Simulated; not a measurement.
# Sb_Al in AlN (P6_3mc), charge +1

Wanted: the geometry of Sb_Al at charge +1 in AlN (P6_3mc), and the states that it brings. We take a cell of 72 host atoms with 1 Al taken out and 1 Sb put in.

Program: an electronic-structure code. Level of theory: plane-wave PAW DFT, r2SCAN; relaxation and single points of a defect supercell at fixed charge in a uniform background. Results are calculated unless marked as measured.

### Step 1. Starting point

The cell holds 72 atoms: 35 Al, 36 N and 1 Sb. Its edges and angles: a = 9.320 Å, b = 9.320 Å, c = 9.956 Å, α = 90.0°, β = 90.0°, γ = 120.0°. It derives from AlN (space group P6_3mc). Nearest the centre at fractional (0.444, 0.556, 0.500): Sb34 at 0.00 Å, N11 at 1.89 Å, N43 at 1.89 Å, N35 at 1.89 Å, N40 at 1.90 Å, Al9 at 3.07 Å, Al13 at 3.07 Å, Al41 at 3.07 Å. The cell carries charge +1.

Coordinates:

```xyz
72
Lattice="9.3196 0.0000 0.0000 -4.6598 8.0710 0.0000 0.0000 0.0000 9.9565" Properties=species:S:1:pos:R:3 pbc="T T T"
Al    1.5533    0.8968    2.4852
Al    0.0000    1.7936    4.9743
N     1.5533    0.8968    4.3848
N     0.0000    1.7936    1.8957
Al    1.5533    0.8968    7.4634
Al    0.0000    1.7936    9.9525
N     1.5533    0.8968    9.3631
N     0.0000    1.7936    6.8739
Al    0.0000    3.5871    2.4852
Al   -1.5533    4.4839    4.9743
N     0.0000    3.5871    4.3848
N    -1.5533    4.4839    1.8957
Al    0.0000    3.5871    7.4634
Al   -1.5533    4.4839    9.9525
N     0.0000    3.5871    9.3631
N    -1.5533    4.4839    6.8739
Al   -1.5533    6.2774    2.4852
Al   -3.1065    7.1742    4.9743
N    -1.5533    6.2774    4.3848
N    -3.1065    7.1742    1.8957
Al   -1.5533    6.2774    7.4634
Al   -3.1065    7.1742    9.9525
N    -1.5533    6.2774    9.3631
N    -3.1065    7.1742    6.8739
Al    4.6598    0.8968    2.4852
Al    3.1065    1.7936    4.9743
N     4.6598    0.8968    4.3848
N     3.1065    1.7936    1.8957
Al    4.6598    0.8968    7.4634
Al    3.1065    1.7936    9.9525
N     4.6598    0.8968    9.3631
N     3.1065    1.7936    6.8739
Al    3.1065    3.5871    2.4852
Sb    1.5533    4.4839    4.9743
N     3.1065    3.5871    4.3848
N     1.5533    4.4839    1.8957
Al    3.1065    3.5871    7.4634
Al    1.5533    4.4839    9.9525
N     3.1065    3.5871    9.3631
N     1.5533    4.4839    6.8739
Al    1.5533    6.2774    2.4852
Al    0.0000    7.1742    4.9743
N     1.5533    6.2774    4.3848
N     0.0000    7.1742    1.8957
Al    1.5533    6.2774    7.4634
Al    0.0000    7.1742    9.9525
N     1.5533    6.2774    9.3631
N     0.0000    7.1742    6.8739
Al    7.7663    0.8968    2.4852
Al    6.2130    1.7936    4.9743
N     7.7663    0.8968    4.3848
N     6.2130    1.7936    1.8957
Al    7.7663    0.8968    7.4634
Al    6.2130    1.7936    9.9525
N     7.7663    0.8968    9.3631
N     6.2130    1.7936    6.8739
Al    6.2130    3.5871    2.4852
Al    4.6598    4.4839    4.9743
N     6.2130    3.5871    4.3848
N     4.6598    4.4839    1.8957
Al    6.2130    3.5871    7.4634
Al    4.6598    4.4839    9.9525
N     6.2130    3.5871    9.3631
N     4.6598    4.4839    6.8739
Al    4.6598    6.2774    2.4852
Al    3.1065    7.1742    4.9743
N     4.6598    6.2774    4.3848
N     3.1065    7.1742    1.8957
Al    4.6598    6.2774    7.4634
Al    3.1065    7.1742    9.9525
N     4.6598    6.2774    9.3631
N     3.1065    7.1742    6.8739
```

Known beforehand: the electronic dielectric constant, (4.49, 4.49, 4.72), and the static one, (8.15, 8.15, 9.65), computed on the host (DFPT, PBEsol, on the r2SCAN cell), and a cell off the functional's own equilibrium shifts the ionic part.

The cell's shortest repeat is 9.3 Å.

Spin is on, and the cell's moment is fixed at 1 μB.

### Step 2. Geometry, r2SCAN

Random displacements of about 0.05 Å break the site symmetry at the start, so that the relaxation can reach a distorted minimum if there is one. Forces are taken at one point at (¼, ¼, ¼). The cell holds 1 electron fewer than the neutral one, with a uniform background that keeps it neutral on the whole. The electron count is odd, so at least one spin is unpaired; this run locks the moment at 1 μB.

File qp1_M1.relax/input.yaml:

```yaml
crystal:
  lattice:
    - [3.10652185, 3.0e-08, 0.0]
    - [-1.55326095, 2.69032682, 0.0]
    - [0.0, 0.0, 4.97823886]
  atoms:
    - { symbol: Al, position: [0.66666667, 0.33333333, 0.49920333] }
    - { symbol: Al, position: [0.33333333, 0.66666667, 0.99920333] }
    - { symbol: "N", position: [0.66666667, 0.33333333, 0.88079667] }
    - { symbol: "N", position: [0.33333333, 0.66666667, 0.38079667] }
  supercell: [3, 3, 2]
  defects: [{ substitution: { at: 33, symbol: Sb } }]
total_charge: 1
basis:
  ecutwfc: 500
  xc_grid: 2
hamiltonian:
  xc: r2scan
  pseudopotentials: { kind: paw, paw: { folder: soft_1 } }
kpoints:
  mp_grid: { grid: [1, 1, 1], shift: [0.25, 0.25, 0.25] }
magnetization:
  spin_polarized: true
  initial_magnetization: 1
  spin_locking: { lock_magnetization: hard }
scf:
  occupations: { method: fixed }
  max_iter: 100
output:
  forces: true
  charged_corrections: { epsilon: [4.49, 4.49, 4.72], static_epsilon: [8.15, 8.15, 9.65] }
relax:
  f_tol: 0.02
  max_steps: 80
  random_displacement: { amplitude: 0.05, seed: 9965 }
checkpoint:
  write: "../qp1_M1.relax.run"
  compress: false
  write_wavefunctions: true
  write_every: 100000
```

The run is started by

```console
$ dft run input.yaml --threads 4 --pin off --max-ram 7536MiB --backend cpu --events-out ev --progress --plain --runs-dir out
```

Numbers of over 12 decimals in the logs are rounded to 6 here.

Output:

```text
[... repeated set-up lines and file paths are left out, and long positions are rounded to six places ...]
Warning: This run holds its total moment fixed (magnetization.spin_locking.lock_magnetization: hard) and mixes its density by anderson or broyden (scf.mixing.algorithm, typed or taken by auto). [...]
Engine: dft, x86_64-unknown-linux-gnu
Pseudopotentials: kind: paw
Pseudopotential: Al, paw, valence charge 3, recommended cutoff 500 eV (meta_gga), soft_1/Al.paw
Pseudopotential: N, paw, valence charge 5, recommended cutoff 500 eV (meta_gga), soft_1/N.paw
Pseudopotential: Sb, paw, valence charge 15, recommended cutoff 500 eV (meta_gga), soft_1/Sb.paw
Functional definition: r2SCAN
  parameter k0 = 0.174
  parameter k1 = 0.065
  parameter a1 = 4.9479
  exchange = r2scan_x(k0 = k0, k1 = k1, a1 = a1)
  correlation = r2scan_c
Crystal: 72 atoms, lattice volume = 748.907 Å³
Basis set: ecut = 500 eV, 18913 PW (Γ), exchange–correlation on 144×144×150 points (8 copies of the dense FFT grid, shifted against one another)
Bands: 222, of which v1, the nominal top of the filled ones, is band 150 counted from 1 (149 counted from 0)
Symmetry: 1 space group operations
k-points: 1
Non-local potential: Al, projectors of the file, l = 0: 2, l = 1: 2, l = 2: 1
Non-local potential: N, projectors of the file, l = 0: 2, l = 1: 2, l = 2: 1
Non-local potential: Sb, projectors of the file, l = 0: 2, l = 1: 2, l = 2: 2, l = 3: 1
PAW form: soft (Blöchl's): semilocal exchange-correlation on the pseudo side does not see the compensation charge
PAW frozen core: Al, regenerated for the run's functional (the file was generated under x = pbe(κ = 0.804, μ = 0.219515), c = pbe(β = 0.066725))
PAW frozen core: N, regenerated for the run's functional (the file was generated under x = pbe(κ = 0.804, μ = 0.219515), c = pbe(β = 0.066725))
PAW frozen core: Sb, regenerated for the run's functional (the file was generated under x = pbe(κ = 0.804, μ = 0.219515), c = pbe(β = 0.066725))
PAW one-centre angular grid: Al, 302 points (default); XC on 160 Gauss nodes
PAW one-centre angular grid: N, 302 points (default); XC on 160 Gauss nodes
PAW one-centre angular grid: Sb, 590 points (default); XC on 160 Gauss nodes
Initial density: superposition of atomic densities (chi_scale 0.1, normalization cell, long waves kept (reshape's long-wave potential 0.04 eV rms))
Starting moments: Σ|m| = 1 μB on 72 of 72 sites
Initial wavefunctions: pseudopotential atomic-orbital guess
Functional: x = r2scan, c = r2scan; τ floored in thin density (d = 2e-4 eV/Å³)
SCF iter   1: F=—  HF=-39425.029157 eV  |F-HF|=—  |Δ(HF+E_count)|=         —  Δρ=7.00e-2 (↑6.99e-2 ↓7.00e-2)  dr2=1.81e2  dr2_τ=5.08e0  dr2_m=3.80e-2  M=1.000 μB ∫|m|=1.011 μB  β_m=1.20  ethr=3.10e-3  ⟨swp⟩=4.0  Hψ=1506  notcnv=0  defer=136
preconditioner: auto → Resta (q_TF=auto, 2.341 Å⁻¹)  ε∞=3.3  [insulator: Δε(μ)=0.724 eV  Ē_g=15.324 eV  n_scr=162 (ndim 8)  ℏωp=23.1 eV  f_vac=0.000  ε∞_Penn≈3.3]
spin=Collinear: Resta preconditioning applied to the charge; magnetization (m = ρ↑ − ρ↓) channel mixes plain (no charge-response kernel on spin).
SCF iter   2: F=—  HF=-39388.140760 eV  |F-HF|=—  |Δ(HF+E_count)|=    3.69e1  Δρ=3.59e-2 (↑3.59e-2 ↓3.56e-2)  dr2=4.79e1  dr2_τ=4.06e-1  dr2_m=8.62e-3  M=1.000 μB ∫|m|=1.110 μB  β_m=1.20  ethr=3.10e-3  ⟨swp⟩=3.0  Hψ=768  notcnv=0  defer=136  κ⁻¹=1.0e0(r=1)
SCF iter   3: F=—  HF=-39382.986433 eV  |F-HF|=—  |Δ(HF+E_count)|=    5.15e0  Δρ=1.78e-2 (↑1.78e-2 ↓1.77e-2)  dr2=5.89e0  dr2_τ=6.07e-2  dr2_m=1.02e-3  M=1.000 μB ∫|m|=1.178 μB  β_m=1.20  ethr=3.10e-3  ⟨swp⟩=3.0  Hψ=764  notcnv=0  defer=137  κ⁻¹=5.8e-2(r=2)
SCF iter   4: F=—  HF=-39383.593686 eV  |F-HF|=—  |Δ(HF+E_count)|=   6.07e-1  Δρ=1.19e-2 (↑1.19e-2 ↓1.18e-2)  dr2=2.13e0  dr2_τ=3.06e-2  dr2_m=7.55e-5  M=1.000 μB ∫|m|=1.149 μB  β_m=1.20  ethr=1.97e-3  ⟨swp⟩=2.0  Hψ=465  notcnv=0  defer=140  κ⁻¹=5.6e-3(r=3)
SCF iter   5: F=—  HF=-39383.767406 eV  |F-HF|=—  |Δ(HF+E_count)|=   1.74e-1  Δρ=1.39e-3 (↑1.36e-3 ↓1.39e-3)  dr2=2.94e-2  dr2_τ=9.01e-4  dr2_m=4.20e-4  M=1.000 μB ∫|m|=1.126 μB  β_m=1.20  ethr=7.12e-4  ⟨swp⟩=3.0  Hψ=318  notcnv=0  defer=141  κ⁻¹=5.5e-5(r=4)
SCF iter   6: F=—  HF=-39383.773278 eV  |F-HF|=—  |Δ(HF+E_count)|=   5.87e-3  Δρ=8.02e-4 (↑7.98e-4 ↓8.02e-4)  dr2=1.19e-2  dr2_τ=1.69e-4  dr2_m=6.50e-5  M=1.000 μB ∫|m|=1.139 μB  β_m=1.20  ethr=9.83e-6  ⟨swp⟩=3.5  Hψ=617  notcnv=0  defer=141  κ⁻¹=1.4e-5(r=5)
SCF iter   7: F=—  HF=-39383.773387 eV  |F-HF|=—  |Δ(HF+E_count)|=   1.09e-4  Δρ=4.10e-4 (↑3.89e-4 ↓4.10e-4)  dr2=3.15e-3  dr2_τ=4.16e-5  dr2_m=3.02e-5  M=1.000 μB ∫|m|=1.138 μB  β_m=1.20  ethr=3.99e-6  ⟨swp⟩=3.5  Hψ=614  notcnv=0  defer=141  κ⁻¹=1.4e-5(r=6)
SCF iter   8: F=—  HF=-39383.773722 eV  |F-HF|=—  |Δ(HF+E_count)|=   3.35e-4  Δρ=1.57e-4 (↑1.57e-4 ↓1.29e-4)  dr2=4.86e-4  dr2_τ=4.77e-6  dr2_m=2.92e-5  M=1.000 μB ∫|m|=1.135 μB  β_m=1.20  ethr=1.05e-6  ⟨swp⟩=2.0  Hψ=747  notcnv=0  defer=141  κ⁻¹=2.5e-6(r=7)
SCF iter   9: F=—  HF=-39383.773854 eV  |F-HF|=—  |Δ(HF+E_count)|=   1.32e-4  Δρ=9.96e-5 (↑9.96e-5 ↓8.57e-5)  dr2=2.47e-4  dr2_τ=2.13e-6  dr2_m=5.25e-6  M=1.000 μB ∫|m|=1.136 μB  β_m=1.20  ethr=1.62e-7  ⟨swp⟩=3.0  Hψ=611  notcnv=0  defer=141  κ⁻¹=8.2e-7(r=8)
SCF iter  10: F=—  HF=-39383.773867 eV  |F-HF|=—  |Δ(HF+E_count)|=   1.30e-5  Δρ=4.14e-5 (↑3.64e-5 ↓4.14e-5)  dr2=3.94e-5  dr2_τ=5.53e-7  dr2_m=1.20e-6  M=1.000 μB ∫|m|=1.136 μB  β_m=1.20  ethr=8.26e-8  ⟨swp⟩=2.0  Hψ=608  notcnv=0  defer=141  κ⁻¹=6.7e-7(r=8)
SCF iter  11: F=—  HF=-39383.773866 eV  |F-HF|=—  |Δ(HF+E_count)|=   1.21e-6  Δρ=2.25e-5 (↑2.25e-5 ↓1.97e-5)  dr2=1.10e-5  dr2_τ=1.99e-7  dr2_m=3.94e-7  M=1.000 μB ∫|m|=1.135 μB  β_m=1.20  ethr=3.34e-9  ⟨swp⟩=4.5  Hψ=1282  notcnv=0  κ⁻¹=2.4e-6(r=8)
SCF iter  12: F=—  HF=-39383.773865 eV  |F-HF|=—  |Δ(HF+E_count)|=   8.32e-7  Δρ=1.26e-5 (↑1.26e-5 ↓1.16e-5)  dr2=2.88e-6  dr2_τ=5.35e-8  dr2_m=5.73e-8  M=1.000 μB ∫|m|=1.135 μB  β_m=1.20  ethr=3.34e-9  ⟨swp⟩=4.0  Hψ=1230  notcnv=0  κ⁻¹=6.9e-7(r=8)
SCF iter  13: F=-39383.773864 eV  HF=-39383.773864 eV  |F-HF|=8.35e-8  |Δ(HF+E_count)|=   6.72e-7  Δρ=4.85e-6 (↑4.85e-6 ↓4.73e-6)  dr2=3.48e-7  dr2_τ=8.86e-9  dr2_m=7.54e-9  M=1.000 μB ∫|m|=1.135 μB  ethr=9.63e-10  ⟨swp⟩=3.0  Hψ=1005  notcnv=0
SCF 1 converged in 13 iterations: F = -39383.773864 eV  dr2 = 3.48e-7
  greatest PAW one-centre occupation: 0.996 electrons in one spin orbital (limit 2), on the Sb atom at site 33 (counted from 0), in its partial waves of l = 2
[...]
SCF iter   4: F=—  HF=-39387.931516 eV  |F-HF|=—  |Δ(HF+E_count)|=   4.76e-6  Δρ=4.43e-5 (↑3.99e-5 ↓4.43e-5)  dr2=3.17e-5  dr2_τ=2.69e-7  dr2_m=1.38e-6  M=1.000 μB ∫|m|=1.213 μB  β_m=1.20  ethr=1.09e-7  ⟨swp⟩=2.0  Hψ=608  notcnv=0  defer=133  κ⁻¹=6.1e-3(r=3)
SCF iter   5: F=—  HF=-39387.931010 eV  |F-HF|=—  |Δ(HF+E_count)|=   5.06e-4  Δρ=2.35e-5 (↑2.35e-5 ↓2.25e-5)  dr2=1.03e-5  dr2_τ=7.61e-8  dr2_m=9.25e-8  M=1.000 μB ∫|m|=1.213 μB  β_m=1.20  ethr=1.06e-8  ⟨swp⟩=2.0  Hψ=588  notcnv=0  defer=133  κ⁻¹=3.1e-3(r=4)
SCF iter   6: F=—  HF=-39387.931012 eV  |F-HF|=—  |Δ(HF+E_count)|=   1.79e-6  Δρ=1.21e-5 (↑1.21e-5 ↓1.01e-5)  dr2=2.04e-6  dr2_τ=2.36e-8  dr2_m=9.94e-8  M=1.000 μB ∫|m|=1.213 μB  β_m=1.20  ethr=3.45e-9  ⟨swp⟩=2.0  Hψ=565  notcnv=0  defer=133  κ⁻¹=7.8e-4(r=5)
SCF iter   7: F=—  HF=-39387.931012 eV  |F-HF|=—  |Δ(HF+E_count)|=   7.83e-7  Δρ=5.66e-6 (↑5.66e-6 ↓5.04e-6)  dr2=5.25e-7  dr2_τ=4.68e-9  dr2_m=4.60e-9  M=1.000 μB ∫|m|=1.213 μB  β_m=1.20  ethr=6.83e-10  ⟨swp⟩=2.0  Hψ=588  notcnv=0  defer=133  κ⁻¹=1.4e-4(r=6)
SCF iter   8: F=—  HF=-39387.931012 eV  |F-HF|=—  |Δ(HF+E_count)|=   1.06e-7  Δρ=1.84e-6 (↑1.84e-6 ↓1.78e-6)  dr2=7.52e-8  dr2_τ=6.01e-10  dr2_m=8.47e-10  M=1.000 μB ∫|m|=1.213 μB  β_m=1.20  ethr=3.34e-11  ⟨swp⟩=3.0  Hψ=1482  notcnv=0  κ⁻¹=2.1e-5(r=7)
SCF iter   9: F=-39387.931013 eV  HF=-39387.931013 eV  |F-HF|=1.85e-8  |Δ(HF+E_count)|=   3.81e-8  Δρ=1.01e-6 (↑1.01e-6 ↓9.61e-7)  dr2=1.82e-8  dr2_τ=2.09e-10  dr2_m=4.07e-10  M=1.000 μB ∫|m|=1.213 μB  ethr=2.52e-11  ⟨swp⟩=4.0  Hψ=1158  notcnv=0
SCF 11 converged in 9 iterations: F = -39387.931013 eV  dr2 = 1.82e-8
relax step  11: F+E_penalty+E_count = -39387.93101252 eV  Δ(F+E_penalty+E_count) = -4.368e-4 eV  max|allowed force component| = 1.897e-2 eV/Å  Δτ_max = 0.0102 Å  (9 SCF iters, accepted)
NSCF: frozen V_eff on 1 k-points
the band table was solved once a step of the walk had ended and its energy, with any forces and stress, was formed, with the checks that follow a solve (2373 applications of the Hamiltonian). They found nothing against the state; [...]
iter 1 solved again at ethr=6.10e-12 eV; its pass at ethr=3.10e-3 eV (dr2=1.82e-8 eV) is discarded
SCF iter   1: F=—  HF=-39387.931013 eV  |F-HF|=—  |Δ(HF+E_count)|=         —  Δρ=1.01e-6 (↑1.01e-6 ↓9.60e-7)  dr2=1.81e-8  dr2_τ=2.09e-10  dr2_m=4.07e-10  M=1.000 μB ∫|m|=1.213 μB  β_m=1.20  ethr=6.10e-12  ⟨swp⟩=1.0  Hψ=1238  notcnv=0
SCF iter   2: F=-39387.931013 eV  HF=-39387.931013 eV  |F-HF|=9.47e-9  |Δ(HF+E_count)|=   1.14e-8  Δρ=7.29e-7 (↑7.29e-7 ↓7.26e-7)  dr2=1.12e-8  dr2_τ=8.34e-11  dr2_m=2.81e-11  M=1.000 μB ∫|m|=1.213 μB  ethr=6.07e-12  ⟨swp⟩=3.5  Hψ=964  notcnv=0
SCF 12 converged in 2 iterations: F = -39387.931013 eV  dr2 = 1.12e-8
NSCF: frozen V_eff on 1 k-points
the band table was solved once a step of the walk had ended and its energy, with any forces and stress, was formed, with the checks that follow a solve (1576 applications of the Hamiltonian). They found nothing against the state; [...]
SCF converged after 2 iterations
Stability not checked: this state was not tested for a lower state beside it, because the mixer in use, unlike msr1, does not test its closes by its own steps (another_mixer; see scf.mixing.algorithm and scf.lower_state_search)
Magnetization: 1.0000 μB (150.0000 up, 149.0000 down)
Absolute magnetization: 1.1971 μB (∫|ρ↑−ρ↓|, with the PAW one-centre terms)
Spin contamination: 0.0068 ħ² per cell (⟨S²⟩ above its minimum at these occupations)
Per-site moments (μB) at R_I (Å): [(0.000102272, 0.775199), (-0.000900003, 0.771765), (0.00327882, 0.777171), [... 69 left out ...]
Free energy (F): -39387.931013 eV
Harris-Foulkes:  -39387.931013 eV  (|F-HF|=9.47e-9)
Internal energy: -39387.931013 eV  (E = F + TS)
E sigma→0 (E₀):  -39387.931013 eV
Fermi energy:    9.984135 (↑ 9.984135, ↓ 6.979962) eV
--- Per-component energies (eV) ---
  E_band       = 269.938388
  E_kinetic    = 5814.904336
  E_local      = -9597.016380  (includes V_loc(G=0)·N_el)
  E_nonlocal   = 1953.907779
  E_hartree    = 3709.838055
  E_xc         = -3516.633592
  E_vxc        = -4299.762932  (∫ρ·V_xc dr)
  E_paw        = -25871.723788  (= ΣΔE_a)
  E_vpaw       = -1251.853280  (= ΣTr[D̂ρ^β])
  E_aug_tail   = 0.000434  (compensation charges beyond the density's cutoff)
  E_vtau       = 230.082755  (kinetic-family band-sum trace: ∫τ·v_τ [+ j·A + Jᵃ·Aᵃ] dr)
  E_ewald      = -11878.545797
  E_core_change = -2.662059  (= ΣΔE_core)
  E_smearing   = -0.000000  (= −TS)
  E_closure    = -0.000000  (closes the sum)
  E_deformation_potential = 17.514353  (in the stress; not in F)
  Σ components = -39387.931013   (vs F -39387.931013, Δ=0.00e0)
--- Forces (eV/Å), atoms counted from 1 ---
  atom   1  Al    -0.00031687     0.00116810     0.00133570
  atom   2  Al     0.00158695     0.00755186    -0.00318116
  [... 6 atoms left out ...]
  atom   9  Al     0.00100171     0.00082471     0.00561743
  [... 1 atom left out ...]
  atom  11  N     -0.00640346     0.00337305    -0.00099292
  [... 1 atom left out ...]
  atom  13  Al    -0.00637146    -0.00313704     0.00076262
  [... 20 atoms left out ...]
  atom  34  Sb     0.00159381    -0.01457876    -0.01898744
  atom  35  N      0.01078541    -0.00515201    -0.00289679
  [... 1 atom left out ...]
  atom  37  Al     0.00751893    -0.00221272     0.00254626
  [... 2 atoms left out ...]
  atom  40  N     -0.00420058    -0.00041948     0.00858476
  atom  41  Al    -0.00068240    -0.00312946     0.00352733
  [... 1 atom left out ...]
  atom  43  N     -0.00450462     0.00422326    -0.00025041
  [... 1 atom left out ...]
  atom  45  Al     0.00021255     0.00694292     0.00674172
  [... 27 atoms left out ...]
  max |Σ_I F_I| component: 6.32e-3 eV/Å
--- Charged-cell corrections in eV (Makov–Payne, q = +1.000 e, ε = [8.150, 8.150, 9.650]) ---
  F (periodic)     = -39387.931013  (uncorrected; the corrections below are reported, never added to it)
  E_corr1          = +0.262777  (monopole, q²α_M/2ε̄L, of the cell on which ε is isotropic)
  F Makov-Payne    = -39387.668235  (F + E_corr1; no measured alignment; for a localised charge, not one spread in a band: unchecked)
  no potential alignment in this run, which stands beside a crystal: run the host's input off dft write-host-input, and read the two finished runs by dft place-levels (neither reads a slab, a wire or a sheet, whose cell leaves a vacuum)
--- Band table (eV) ---
  k-point 0 ↑: bands = ["-21.8254", "-21.8094", "-21.8076", "-21.7435", [... 214 left out ...] "18.0943", "18.1410", "18.2511", "18.3330"]
  k-point 0 ↓: bands = ["-21.7516", "-21.7413", "-21.6956", "-21.6523", [... 214 left out ...] "18.1126", "18.1582", "18.2914", "18.3778"]
--- Relaxed structure (11 steps of the walk, 9 accepted, 0 SCFs on fresh bases) ---
  F+E_penalty+E_count = -39387.93101252 eV   max|allowed force component| = 1.897e-2 eV/Å
  atoms:
    - { symbol: Al, position: [0.221947, 0.111123, 0.248539] }
    - { symbol: Al, position: [0.105208, 0.217068, 0.499354] }
    [... 6 atoms left out ...]
    - { symbol: Al, position: [0.215934, 0.442056, 0.238248] }
    [... 1 atom left out ...]
    - { symbol: N, position: [0.195719, 0.434464, 0.427255] }
    [... 1 atom left out ...]
    - { symbol: Al, position: [0.217338, 0.443482, 0.757726] }
    [... 20 atoms left out ...]
    - { symbol: Sb, position: [0.435540, 0.541160, 0.503357] }
    - { symbol: N, position: [0.569767, 0.436872, 0.428661] }
    [... 1 atom left out ...]
    - { symbol: Al, position: [0.559576, 0.443538, 0.757828] }
    [... 2 atoms left out ...]
    - { symbol: N, position: [0.447859, 0.561194, 0.716759] }
    - { symbol: Al, position: [0.555690, 0.778443, 0.243336] }
    [... 1 atom left out ...]
    - { symbol: N, position: [0.557360, 0.781733, 0.437624] }
    [... 1 atom left out ...]
    - { symbol: Al, position: [0.560371, 0.787445, 0.758464] }
    [... 27 atoms left out ...]
```

The job ended after 3.6 min (4 threads of Intel Xeon Platinum 8488C (Sapphire Rapids), shared host; peak memory 2.8 GiB).

Step by step:

```csv
step,energy less that of the first step (eV),largest force component (eV/Å)
1,0.0000,5.6684
2,-3.3253,1.8715
3,-4.0756,0.7983
4,-4.0936,0.7060
5,-4.0662,0.4912
6,-4.1464,0.0846
7,-4.1465,0.1910
8,-4.1329,0.4658
9,-4.1560,0.0457
10,-4.1567,0.0434
11,-4.1571,0.0190
```

Relaxation steps 5, 8 were tried and not accepted.

The atoms that moved most (Å, from the sites as typed, ahead of the random displacement, the mean shift of all atoms taken out):

```csv
atom,dx,dy,dz,length
N40,0.008,0.044,0.264,0.267
N11,-0.198,-0.082,-0.130,0.250
N35,0.171,-0.062,-0.116,0.215
Sb34,-0.013,-0.118,0.038,0.124
Al9,-0.045,-0.021,-0.112,0.122
Al45,0.003,0.077,0.089,0.118
Al33,0.040,-0.016,-0.105,0.114
Al37,0.044,-0.009,0.083,0.095
```

The largest force component ends at 0.0190 eV/Å, within the tolerance of 0.02 eV/Å. The energy fell by 4.16 eV, counted from the randomly displaced start.

Neighbours of Sb34 at the end:

```csv
atom,distance (Å)
N43,2.049
N35,2.068
N11,2.082
N40,2.131
Al2,3.050
Al26,3.058
Al13,3.087
Al37,3.104
N36,3.105
Al10,3.160
```

(Part 1 of 2 ends here.)

[Logs are printed without paths, hosts, clocks, repeated set-up lines and the standing remarks that a program may print on its own settings, such as how far it seeks lower states.]

[Hosts, paths, dates, database ids (printed as entryN), source tags and the programs' standing remarks are cut or masked in the printed files.]

[A defect's name tells the site on which it was built; relaxed atoms can leave that site.]

[For some hosts the program warned that the k-mesh of the response run may be too coarse for force constants and the static dielectric constant; such warnings are not shown here.]
